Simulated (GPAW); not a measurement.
Entries from a set of simulations; values are calculated unless marked as measured.

## Optical response of RbBr

Symmetry: Fm-3m, No. 225, cubic system. Conventional cell: a = 6.854 Å, b = 6.854 Å, c = 6.854 Å, α = 90.00°, β = 90.00°, γ = 90.00°. Rb has 6 Br at 3.43 Å nearest. Br has 6 Rb at 3.43 Å nearest. Farther neighbours and most contacts between anions are not listed.

```
method                                                                                           : DFT, LDA, plane-wave PAW (GPAW data sets), scalar-relativistic, RPA, optical limit (and 2 further levels or steps)
program                                                                                          : GPAW 26.7.0
settings of one run                                                                              : response mesh 12×12×12, line width 0.1 eV, local field cutoff 50 eV, cutoff 500 eV, RPA kernel
cost                                                                                             : 3 runs, 2.8 min in all on 1 thread of Arm Neoverse V1, shared host (the runs of this entry)
notes                                                                                            : The database entry behind the starting cell differs from later determinations by our own check (about 0.5 % short). Excitons and phonon-assisted transitions are missing; LDA gaps are as a rule too small, which pulls the onset down and ε∞ up. Distinct maxima of Im ε, read by a parabola through the highest points, lie at 4.62 eV (0.73), 5.25 eV (0.93), 6.98 eV (3.3) and 9.61 eV (2.7).
electronic dielectric constant ε∞, mean over x, y and z (by symmetry where fewer were run) (RPA) : 2.47
main peak of Im epsilon, first axis                                                              : 6.98 eV
centre of weight of the strongest loss peak in the window, first axis                            : 11.6 eV
```

At this level (LDA, RPA) RbBr has ε∞ = 2.47 and n = 1.57 at 1550 nm, and Im ε peaks at 7.0 eV. On the mesh the gap is 3.95 eV and the least direct gap 3.95 eV.

[Machine, clock and banner lines and Python warnings are left out of the logs.]

[Logs are printed without paths, hosts, clocks, repeated set-up lines and the standing remarks that a program may print on its own settings, such as how far it seeks lower states.]

[Hosts, paths, dates, database ids (printed as entryN), source tags and the programs' standing remarks are cut or masked in the printed files.]
